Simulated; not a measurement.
# Charge state 0 of Ge_Ga in GaBO3 (R-3c)

Wanted: the geometry of Ge_Ga at charge 0 in GaBO3 (R-3c), and the states that it brings. We take a cell of 80 host atoms with 1 Ga taken out and 1 Ge put in.

Program: an electronic-structure code. Level of theory: plane-wave PAW DFT, PBEsol; relaxation and single points of a defect supercell. Results are calculated unless marked as measured.

### Step 1. The structure

The cell holds 80 atoms: 15 Ga, 16 B, 48 O and 1 Ge. Cell: a = 10.832 Å, b = 10.832 Å, c = 10.832 Å, α = 50.1°, β = 50.1°, γ = 50.1°. It derives from GaBO3 (space group R-3c). Nearest the centre at fractional (0.500, 0.500, 0.500): Ge72 at 0.00 Å, O46 at 1.99 Å, O38 at 1.99 Å, O59 at 1.99 Å, O70 at 1.99 Å, O15 at 1.99 Å, O27 at 1.99 Å, B63 at 2.90 Å.

Structure file:

```xyz
80
Lattice="4.5849 2.6471 9.4498 -4.5849 2.6471 9.4498 0.0000 -5.2942 9.4498" Properties=species:S:1:pos:R:3 pbc="T T T"
Ga    0.0000    0.0000    7.0874
Ga    0.0000    0.0000    0.0000
B     0.0000    0.0000    3.5437
B     0.0000    0.0000   10.6311
O     0.9120    1.3235    8.2686
O    -1.6022    0.1281    8.2686
O     0.6902   -1.4516    8.2686
O     1.6022   -0.1281    5.9062
O    -0.6902    1.4516    5.9062
O    -0.9120   -1.3235    5.9062
Ga    0.0000   -2.6471   11.8123
Ga    0.0000   -2.6471    4.7249
B     0.0000   -2.6471    8.2686
B     0.0000   -2.6471   15.3560
O     0.9120   -1.3235   12.9935
O    -1.6022   -2.5190   12.9935
O     0.6902   -4.0987   12.9935
O     1.6022   -2.7752   10.6311
O    -0.6902   -1.1955   10.6311
O    -0.9120   -3.9706   10.6311
Ga   -2.2925    1.3235   11.8123
Ga   -2.2925    1.3235    4.7249
B    -2.2925    1.3235    8.2686
B    -2.2925    1.3235   15.3560
O    -1.3804    2.6471   12.9935
O    -3.8947    1.4516   12.9935
O    -1.6022   -0.1281   12.9935
O    -0.6902    1.1955   10.6311
O    -2.9827    2.7752   10.6311
O    -3.2045    0.0000   10.6311
Ga   -2.2925   -1.3235   16.5372
Ga   -2.2925   -1.3235    9.4498
B    -2.2925   -1.3235   12.9935
B    -2.2925   -1.3235   20.0809
O    -1.3804    0.0000   17.7185
O    -3.8947   -1.1955   17.7185
O    -1.6022   -2.7752   17.7185
O    -0.6902   -1.4516   15.3560
O    -2.9827    0.1281   15.3560
O    -3.2045   -2.6471   15.3560
Ga    2.2925    1.3235   11.8123
Ga    2.2925    1.3235    4.7249
B     2.2925    1.3235    8.2686
B     2.2925    1.3235   15.3560
O     3.2045    2.6471   12.9935
O     0.6902    1.4516   12.9935
O     2.9827   -0.1281   12.9935
O     3.8947    1.1955   10.6311
O     1.6022    2.7752   10.6311
O     1.3804    0.0000   10.6311
Ga    2.2925   -1.3235   16.5372
Ga    2.2925   -1.3235    9.4498
B     2.2925   -1.3235   12.9935
B     2.2925   -1.3235   20.0809
O     3.2045    0.0000   17.7185
O     0.6902   -1.1955   17.7185
O     2.9827   -2.7752   17.7185
O     3.8947   -1.4516   15.3560
O     1.6022    0.1281   15.3560
O     1.3804   -2.6471   15.3560
Ga    0.0000    2.6471   16.5372
Ga    0.0000    2.6471    9.4498
B     0.0000    2.6471   12.9935
B     0.0000    2.6471   20.0809
O     0.9120    3.9706   17.7185
O    -1.6022    2.7752   17.7185
O     0.6902    1.1955   17.7185
O     1.6022    2.5190   15.3560
O    -0.6902    4.0987   15.3560
O    -0.9120    1.3235   15.3560
Ga    0.0000    0.0000   21.2622
Ge    0.0000    0.0000   14.1748
B     0.0000    0.0000   17.7185
B     0.0000    0.0000   24.8058
O     0.9120    1.3235   22.4434
O    -1.6022    0.1281   22.4434
O     0.6902   -1.4516   22.4434
O     1.6022   -0.1281   20.0809
O    -0.6902    1.4516   20.0809
O    -0.9120   -1.3235   20.0809
```

Screening for the image-charge correction: ε∞ = (3.90, 3.90, 3.48), ε0 = (10.39, 10.39, 11.08), from a response run on this crystal (DFPT, PBEsol) at that run's own cell.

The cell's shortest repeat is 9.2 Å.

The run is spin-polarised, with the moment locked to 1 μB.

### Step 2. Relaxation, PBEsol

Random displacements of about 0.05 Å break the site symmetry at the start, so that the relaxation can reach a distorted minimum if there is one. Forces are taken at one point at (¼, ¼, ¼). The electron count is odd, so at least one spin is unpaired; this run locks the moment at 1 μB.

The input, q0_M1.relax/input.yaml:

```yaml
crystal:
  lattice:
    - [2.29245231, 1.32354796, 4.72492267]
    - [-2.29245231, 1.32354796, 4.72492267]
    - [0.0, -2.64709591, 4.72492267]
  atoms:
    - { symbol: Ga, position: [0.5, 0.5, 0.5] }
    - { symbol: Ga, position: [0.0, 0.0, 0.0] }
    - { symbol: B, position: [0.25, 0.25, 0.25] }
    - { symbol: B, position: [0.75, 0.75, 0.75] }
    - { symbol: O, position: [0.94892307, 0.55107693, 0.25] }
    - { symbol: O, position: [0.25, 0.94892307, 0.55107693] }
    - { symbol: O, position: [0.55107693, 0.25, 0.94892307] }
    - { symbol: O, position: [0.75, 0.05107693, 0.44892307] }
    - { symbol: O, position: [0.44892307, 0.75, 0.05107693] }
    - { symbol: O, position: [0.05107693, 0.44892307, 0.75] }
  supercell: [2, 2, 2]
  defects: [{ substitution: { at: 71, symbol: Ge } }]
basis:
  ecutwfc: 420
  xc_grid: 2
hamiltonian:
  xc: pbesol
kpoints:
  mp_grid: { grid: [1, 1, 1], shift: [0.25, 0.25, 0.25] }
magnetization:
  spin_polarized: true
  initial_magnetization: 1
  spin_locking: { lock_magnetization: hard }
scf:
  occupations: { method: fixed }
  max_iter: 80
output:
  forces: true
  charged_corrections: { epsilon: [3.9, 3.9, 3.48], static_epsilon: [10.39, 10.39, 11.08] }
relax:
  f_tol: 0.02
  max_steps: 80
  random_displacement: { amplitude: 0.05, seed: 3805 }
checkpoint:
  write: "../q0_M1.relax.run"
  compress: false
  write_wavefunctions: true
  write_every: 100000
```

The run is started by

```console
$ dft run input.yaml --threads 4 --pin off --max-ram 7536MiB --backend cpu --events-out ev --progress --plain --runs-dir out
```

Numbers of over 12 decimals in the logs are rounded to 6 here.

Output:

```text
[... repeated set-up lines and file paths are left out, and long positions are rounded to six places ...]
Engine: dft, aarch64-unknown-linux-gnu
Pseudopotentials: kind: paw
Pseudopotential: Ga, paw, valence charge 13, recommended cutoff 420 eV (normal), Ga.paw
Pseudopotential: B, paw, valence charge 3, recommended cutoff 420 eV (normal), B.paw
Pseudopotential: O, paw, valence charge 6, recommended cutoff 420 eV (normal), O.paw
Pseudopotential: Ge, paw, valence charge 14, recommended cutoff 420 eV (normal), Ge.paw
Functional definition: PBEsol
  exchange = pbesol_x
  correlation = pbesol_c
Crystal: 80 atoms, lattice volume = 688.139 Å³
Basis set: ecut = 420 eV, 13447 PW (Γ), exchange–correlation on 150×150×150 points (8 copies of the dense FFT grid, shifted against one another)
Bands: 353, of which v1, the nominal top of the filled ones, is band 273 counted from 1 (272 counted from 0)
Symmetry: 1 space group operations
k-points: 1
Non-local potential: Ga, projectors of the file, l = 0: 2, l = 1: 2, l = 2: 3, l = 3: 1
Non-local potential: B, projectors of the file, l = 0: 2, l = 1: 2, l = 2: 1
Non-local potential: O, projectors of the file, l = 0: 2, l = 1: 2, l = 2: 1
Non-local potential: Ge, projectors of the file, l = 0: 2, l = 1: 2, l = 2: 3, l = 3: 1
PAW form: soft (Blöchl's): semilocal exchange-correlation on the pseudo side does not see the compensation charge
PAW frozen core: Ga, regenerated for the run's functional, and the local potential with it (the file was generated under x = pbe(κ = 0.804, μ = 0.219515), c = pbe(β = 0.066725))
PAW frozen core: B, regenerated for the run's functional, and the local potential with it (the file was generated under x = pbe(κ = 0.804, μ = 0.219515), c = pbe(β = 0.066725))
PAW frozen core: O, regenerated for the run's functional, and the local potential with it (the file was generated under x = pbe(κ = 0.804, μ = 0.219515), c = pbe(β = 0.066725))
PAW frozen core: Ge, regenerated for the run's functional, and the local potential with it (the file was generated under x = pbe(κ = 0.804, μ = 0.219515), c = pbe(β = 0.066725))
PAW one-centre angular grid: Ga, 590 points (default); XC on 64 Gauss nodes
PAW one-centre angular grid: B, 110 points (default); XC on 64 Gauss nodes
PAW one-centre angular grid: O, 110 points (default); XC on 64 Gauss nodes
PAW one-centre angular grid: Ge, 590 points (default); XC on 64 Gauss nodes
Initial density: superposition of atomic densities (chi_scale 0.1, normalization cell, long waves kept (reshape's long-wave potential 0.09 eV rms))
Starting moments: Σ|m| = 1 μB on 80 of 80 sites
Initial wavefunctions: pseudopotential atomic-orbital guess
Functional: x = pbesol(κ = 0.804, μ = 0.123457), c = pbesol(β = 0.046)
SCF iter   1: F=—  HF=-89834.750869 eV  |F-HF|=—  |Δ(HF+E_count)|=         —  Δρ=6.43e-2 (↑6.20e-2 ↓6.43e-2)  dr2=6.08e1  dr2_m=8.52e-2  M=1.000 μB ∫|m|=1.069 μB  β_m=0.30  ethr=3.10e-3  ⟨swp⟩=5.0  Hψ=2226  notcnv=0  defer=156
preconditioner: auto → Resta (q_TF=auto, 2.624 Å⁻¹)  ε∞=3.8  [insulator: Δε(μ)=0.833 eV  Ē_g=19.604 eV  n_scr=210 (ndim 8)  ℏωp=33.0 eV  f_vac=0.000  ε∞_Penn≈3.8]
spin=Collinear: Resta preconditioning applied to the charge; magnetization (m = ρ↑ − ρ↓) channel mixes plain (no charge-response kernel on spin).
SCF iter   2: F=—  HF=-89821.040713 eV  |F-HF|=—  |Δ(HF+E_count)|=    1.37e1  Δρ=4.12e-2 (↑3.97e-2 ↓4.12e-2)  dr2=2.38e1  dr2_m=5.37e-2  M=1.000 μB ∫|m|=1.075 μB  β_m=0.53  ethr=3.10e-3  ⟨swp⟩=2.0  Hψ=1179  notcnv=0  defer=149
SCF iter   3: F=—  HF=-89812.312675 eV  |F-HF|=—  |Δ(HF+E_count)|=    8.73e0  Δρ=9.91e-3 (↑9.62e-3 ↓9.91e-3)  dr2=1.69e0  dr2_m=3.95e-3  M=1.000 μB ∫|m|=1.106 μB  β_m=0.61  ethr=3.10e-3  ⟨swp⟩=2.0  Hψ=1010  notcnv=0  defer=154
SCF iter   4: F=—  HF=-89811.870838 eV  |F-HF|=—  |Δ(HF+E_count)|=   4.42e-1  Δρ=2.23e-3 (↑2.23e-3 ↓2.21e-3)  dr2=9.98e-2  dr2_m=1.09e-4  M=1.000 μB ∫|m|=1.127 μB  β_m=0.81  ethr=3.09e-4  ⟨swp⟩=2.0  Hψ=1222  notcnv=0  defer=157
SCF iter   5: F=—  HF=-89811.932767 eV  |F-HF|=—  |Δ(HF+E_count)|=   6.19e-2  Δρ=1.03e-3 (↑1.03e-3 ↓1.01e-3)  dr2=2.21e-2  dr2_m=3.51e-5  M=1.000 μB ∫|m|=1.130 μB  β_m=0.70  ethr=1.83e-5  ⟨swp⟩=3.0  Hψ=1111  notcnv=0  defer=157
SCF iter   6: F=—  HF=-89811.919957 eV  |F-HF|=—  |Δ(HF+E_count)|=   1.28e-2  Δρ=1.91e-4 (↑1.91e-4 ↓1.89e-4)  dr2=8.18e-4  dr2_m=1.33e-6  M=1.000 μB ∫|m|=1.131 μB  β_m=0.83  ethr=4.05e-6  ⟨swp⟩=2.0  Hψ=1095  notcnv=0  defer=157
SCF iter   7: F=—  HF=-89811.921589 eV  |F-HF|=—  |Δ(HF+E_count)|=   1.63e-3  Δρ=5.96e-5 (↑5.96e-5 ↓5.83e-5)  dr2=7.22e-5  dr2_m=9.73e-8  M=1.000 μB ∫|m|=1.131 μB  β_m=0.92  ethr=1.50e-7  ⟨swp⟩=2.0  Hψ=1251  notcnv=0  defer=157
SCF iter   8: F=—  HF=-89811.921657 eV  |F-HF|=—  |Δ(HF+E_count)|=   6.85e-5  Δρ=4.30e-5 (↑4.30e-5 ↓4.22e-5)  dr2=3.62e-5  dr2_m=2.44e-8  M=1.000 μB ∫|m|=1.131 μB  β_m=0.78  ethr=1.83e-9  ⟨swp⟩=4.0  Hψ=2349  notcnv=0
SCF iter   9: F=-89811.921648 eV  HF=-89811.921648 eV  |F-HF|=6.30e-7  |Δ(HF+E_count)|=   9.06e-6  Δρ=9.84e-6 (↑9.84e-6 ↓9.80e-6)  dr2=2.00e-6  dr2_m=1.10e-9  M=1.000 μB ∫|m|=1.131 μB  ethr=1.83e-9  ⟨swp⟩=2.0  Hψ=2107  notcnv=0
SCF 1 converged in 9 iterations: F = -89811.921648 eV  dr2 = 2.00e-6
  greatest PAW one-centre occupation: 0.999 electrons in one spin orbital (limit 2), on the Ge atom at site 71 (counted from 0), in its partial waves of l = 2
relax step   1: F+E_penalty+E_count = -89811.92164765 eV  Δ(F+E_penalty+E_count) = +0.000e0 eV  max|allowed force component| = 4.220e0 eV/Å  Δτ_max = 0.0000 Å  (9 SCF iters, dr2 threshold 1.00e-5 eV, accepted)
[... the SCF cycles and remarks between the steps are left out from here to the last step ...]
relax step   2: F+E_penalty+E_count = -89813.61048718 eV  Δ(F+E_penalty+E_count) = -1.689e0 eV  max|allowed force component| = 2.009e0 eV/Å  Δτ_max = 0.1033 Å  (6 SCF iters, dr2 threshold 1.00e-4 eV, accepted)
relax step   3: F+E_penalty+E_count = -89814.40463250 eV  Δ(F+E_penalty+E_count) = -7.941e-1 eV  max|allowed force component| = 1.636e-1 eV/Å  Δτ_max = 0.0658 Å  (6 SCF iters, dr2 threshold 1.00e-4 eV, accepted)
relax step   4: F+E_penalty+E_count = -89814.41777147 eV  Δ(F+E_penalty+E_count) = -1.314e-2 eV  max|allowed force component| = 2.240e-2 eV/Å  Δτ_max = 0.0299 Å  (6 SCF iters, dr2 threshold 1.67e-6 eV, accepted)
SCF iter   1: F=—  HF=-89814.417537 eV  |F-HF|=—  |Δ(HF+E_count)|=         —  Δρ=2.64e-4 (↑2.53e-4 ↓2.64e-4)  dr2=6.36e-4  dr2_m=4.64e-6  M=1.000 μB ∫|m|=1.127 μB  β_m=0.30  ethr=9.84e-7  ⟨swp⟩=4.0  Hψ=1421  notcnv=0  defer=157
SCF iter   2: F=—  HF=-89814.417442 eV  |F-HF|=—  |Δ(HF+E_count)|=   9.50e-5  Δρ=1.85e-4 (↑1.77e-4 ↓1.85e-4)  dr2=3.17e-4  dr2_m=2.46e-6  M=1.000 μB ∫|m|=1.127 μB  β_m=0.65  ethr=1.17e-7  ⟨swp⟩=1.5  Hψ=729  notcnv=0  defer=150
SCF iter   3: F=—  HF=-89814.417341 eV  |F-HF|=—  |Δ(HF+E_count)|=   1.01e-4  Δρ=2.17e-5 (↑2.16e-5 ↓2.17e-5)  dr2=6.90e-6  dr2_m=2.15e-8  M=1.000 μB ∫|m|=1.127 μB  β_m=0.65  ethr=5.82e-8  ⟨swp⟩=2.0  Hψ=994  notcnv=0  defer=149
SCF iter   4: F=—  HF=-89814.418485 eV  |F-HF|=—  |Δ(HF+E_count)|=   1.14e-3  Δρ=8.96e-6 (↑8.81e-6 ↓8.96e-6)  dr2=1.38e-6  dr2_m=1.88e-9  M=1.000 μB ∫|m|=1.127 μB  β_m=0.79  ethr=1.27e-9  ⟨swp⟩=2.0  Hψ=1066  notcnv=0  defer=149
SCF iter   5: F=—  HF=-89814.418485 eV  |F-HF|=—  |Δ(HF+E_count)|=   4.98e-8  Δρ=3.42e-6 (↑3.42e-6 ↓3.38e-6)  dr2=2.41e-7  dr2_m=2.37e-10  M=1.000 μB ∫|m|=1.127 μB  β_m=0.71  ethr=2.53e-10  ⟨swp⟩=2.0  Hψ=1027  notcnv=0  defer=149
SCF iter   6: F=-89814.418485 eV  HF=-89814.418485 eV  |F-HF|=8.60e-9  |Δ(HF+E_count)|=   5.46e-8  Δρ=1.43e-6 (↑1.43e-6 ↓1.41e-6)  dr2=2.76e-8  dr2_m=1.45e-11  M=1.000 μB ∫|m|=1.127 μB  ethr=1.83e-11  ⟨swp⟩=3.5  Hψ=1769  notcnv=0
SCF 5 converged in 6 iterations: F = -89814.418485 eV  dr2 = 2.76e-8
relax step   5: F+E_penalty+E_count = -89814.41848503 eV  Δ(F+E_penalty+E_count) = -7.136e-4 eV  max|allowed force component| = 2.680e-3 eV/Å  Δτ_max = 0.0052 Å  (6 SCF iters, accepted)
NSCF: frozen V_eff on 1 k-points
the band table was solved once a step of the walk had ended and its energy, with any forces and stress, was formed, with the checks that follow a solve (2928 applications of the Hamiltonian). They found nothing against the state; [...]
SCF converged after 6 iterations
Stability checked in part: among states of this total moment the steps that led to this state did not find it unstable. No probe was made; neither looks for a lower state of another moment (fixed_total_moment; see scf.lower_state_search)
Magnetization: 1.0000 μB (273.0000 up, 272.0000 down)
Absolute magnetization: 1.0636 μB (∫|ρ↑−ρ↓|, with the PAW one-centre terms)
Spin contamination: 0.0005 ħ² per cell (⟨S²⟩ above its minimum at these occupations)
Per-site moments (μB) at R_I (Å): [(0.00145557, 0.819299), (-8.819746563175793e-6, 0.821313), (0.000457512, 0.569644), [... 77 left out ...]
Free energy (F): -89814.418485 eV
Harris-Foulkes:  -89814.418485 eV  (|F-HF|=8.60e-9)
Internal energy: -89814.418485 eV  (E = F + TS)
E sigma→0 (E₀):  -89814.418485 eV
Fermi energy:    10.637676 (↑ 10.637676, ↓ 7.617724) eV
--- Per-component energies (eV) ---
  E_band       = -643.259813
  E_kinetic    = 11109.887420
  E_local      = -44610.821900  (includes V_loc(G=0)·N_el)
  E_nonlocal   = 9477.537744
  E_hartree    = 18969.641123
  E_xc         = -5072.098461
  E_vxc        = -5991.063985  (∫ρ·V_xc dr)
  E_paw        = -39946.175365  (= ΣΔE_a)
  E_vpaw       = -8568.203561  (= ΣTr[D̂ρ^β])
  E_aug_tail   = 0.119258  (compensation charges beyond the density's cutoff)
  E_ewald      = -39758.300101
  E_core_change = 15.791798  (= ΣΔE_core)
  E_smearing   = -0.000000  (= −TS)
  E_closure    = -0.000000  (closes the sum)
  Σ components = -89814.418485   (vs F -89814.418485, Δ=0.00e0)
--- Forces (eV/Å), atoms counted from 1 ---
  atom   1  Ga     0.00083465     0.00071253    -0.00090237
  atom   2  Ga    -0.00022688     0.00079530     0.00042213
  [... 12 atoms left out ...]
  atom  15  O     -0.00081058    -0.00126537     0.00089435
  [... 11 atoms left out ...]
  atom  27  O      0.00160113     0.00031188     0.00139727
  [... 5 atoms left out ...]
  atom  33  B     -0.00222683    -0.00258835     0.00051675
  [... 4 atoms left out ...]
  atom  38  O     -0.00144992    -0.00046561    -0.00056893
  [... 5 atoms left out ...]
  atom  44  B      0.00103754     0.00079735    -0.00051281
  [... 1 atom left out ...]
  atom  46  O     -0.00064001    -0.00010659    -0.00073156
  [... 12 atoms left out ...]
  atom  59  O      0.00142996     0.00076255     0.00046291
  [... 3 atoms left out ...]
  atom  63  B     -0.00054157     0.00084834    -0.00021297
  [... 6 atoms left out ...]
  atom  70  O     -0.00025137     0.00106824     0.00157070
  [... 1 atom left out ...]
  atom  72  Ge    -0.00044943    -0.00108718    -0.00262552
  [... 8 atoms left out ...]
  max |Σ_I F_I| component: 1.28e-5 eV/Å
--- Band table (eV) ---
  k-point 0 ↑: bands = ["-15.2899", "-15.2899", "-15.1912", "-15.1911", [... 345 left out ...] "20.4470", "20.5478", "20.6671", "20.6758"]
  k-point 0 ↓: bands = ["-15.1748", "-15.1748", "-15.0668", "-15.0668", [... 345 left out ...] "20.4641", "20.5752", "20.6809", "20.7001"]
--- Relaxed structure (5 steps of the walk, 5 accepted, 0 SCFs on fresh bases) ---
  F+E_penalty+E_count = -89814.41848503 eV   max|allowed force component| = 2.680e-3 eV/Å
  atoms:
    - { symbol: Ga, position: [0.250443, 0.250336, 0.250286] }
    - { symbol: Ga, position: [0.000247, 0.000120, 6.816872514724244e-5] }
    [... 12 atoms left out ...]
    - { symbol: O, position: [0.472780, 0.270764, 0.626182] }
    [... 11 atoms left out ...]
    - { symbol: O, position: [0.270836, 0.626352, 0.472542] }
    [... 5 atoms left out ...]
    - { symbol: B, position: [0.122146, 0.625547, 0.625188] }
    [... 4 atoms left out ...]
    - { symbol: O, position: [0.374089, 0.527604, 0.729442] }
    [... 5 atoms left out ...]
    - { symbol: B, position: [0.878327, 0.374744, 0.374903] }
    [... 1 atom left out ...]
    - { symbol: O, position: [0.626483, 0.472664, 0.270656] }
    [... 12 atoms left out ...]
    - { symbol: O, position: [0.729602, 0.373943, 0.527542] }
    [... 3 atoms left out ...]
    - { symbol: B, position: [0.625647, 0.625313, 0.121944] }
    [... 6 atoms left out ...]
    - { symbol: O, position: [0.527711, 0.729505, 0.373863] }
    [... 1 atom left out ...]
    - { symbol: Ge, position: [0.500272, 0.500153, 0.500033] }
    [... 8 atoms left out ...]
```

Wall time 1.8 min (4 threads of Arm Neoverse V2, shared host); peak memory 3 GiB; 7.1 min of CPU time.

The steps of the relaxation:

```tsv
step	energy less that of the first step (eV)	largest force component (eV/Å)
1	0.0000	4.2197
2	-1.6888	2.0088
3	-2.4830	0.1636
4	-2.4961	0.0224
5	-2.4968	0.0027
```

The atoms that moved most (Å, from the sites as typed, ahead of the random displacement, the mean shift of all atoms taken out):

```tsv
atom	dx	dy	dz	length
O27	-0.028	0.001	-0.054	0.061
O38	-0.014	-0.024	0.054	0.061
O15	0.014	-0.024	-0.054	0.061
O59	0.028	-0.001	0.053	0.060
O70	-0.014	0.024	0.053	0.060
O46	0.015	0.024	-0.053	0.060
B14	-0.001	-0.018	0.024	0.030
B33	-0.016	-0.008	-0.024	0.030
```

The largest force component ends at 0.0027 eV/Å, within the tolerance of 0.02 eV/Å. The energy fell by 2.50 eV, counted from the randomly displaced start.

Neighbours of Ge72 at the end:

```tsv
atom	distance (Å)
O70	2.049
O59	2.049
O46	2.049
O38	2.049
O15	2.049
O27	2.050
B44	2.924
B24	2.925
B63	2.925
B53	2.925
B14	2.925
B33	2.925
```

(Continued in part 2 of 2.)

[Logs are printed without paths, hosts, clocks, repeated set-up lines and the standing remarks that a program may print on its own settings, such as how far it seeks lower states.]

[Hosts, paths, dates, database ids (printed as entryN), source tags and the programs' standing remarks are cut or masked in the printed files.]

[A defect's name tells the site on which it was built; relaxed atoms can leave that site.]

[For some hosts the program warned that the k-mesh of the response run may be too coarse for force constants and the static dielectric constant; such warnings are not shown here.]
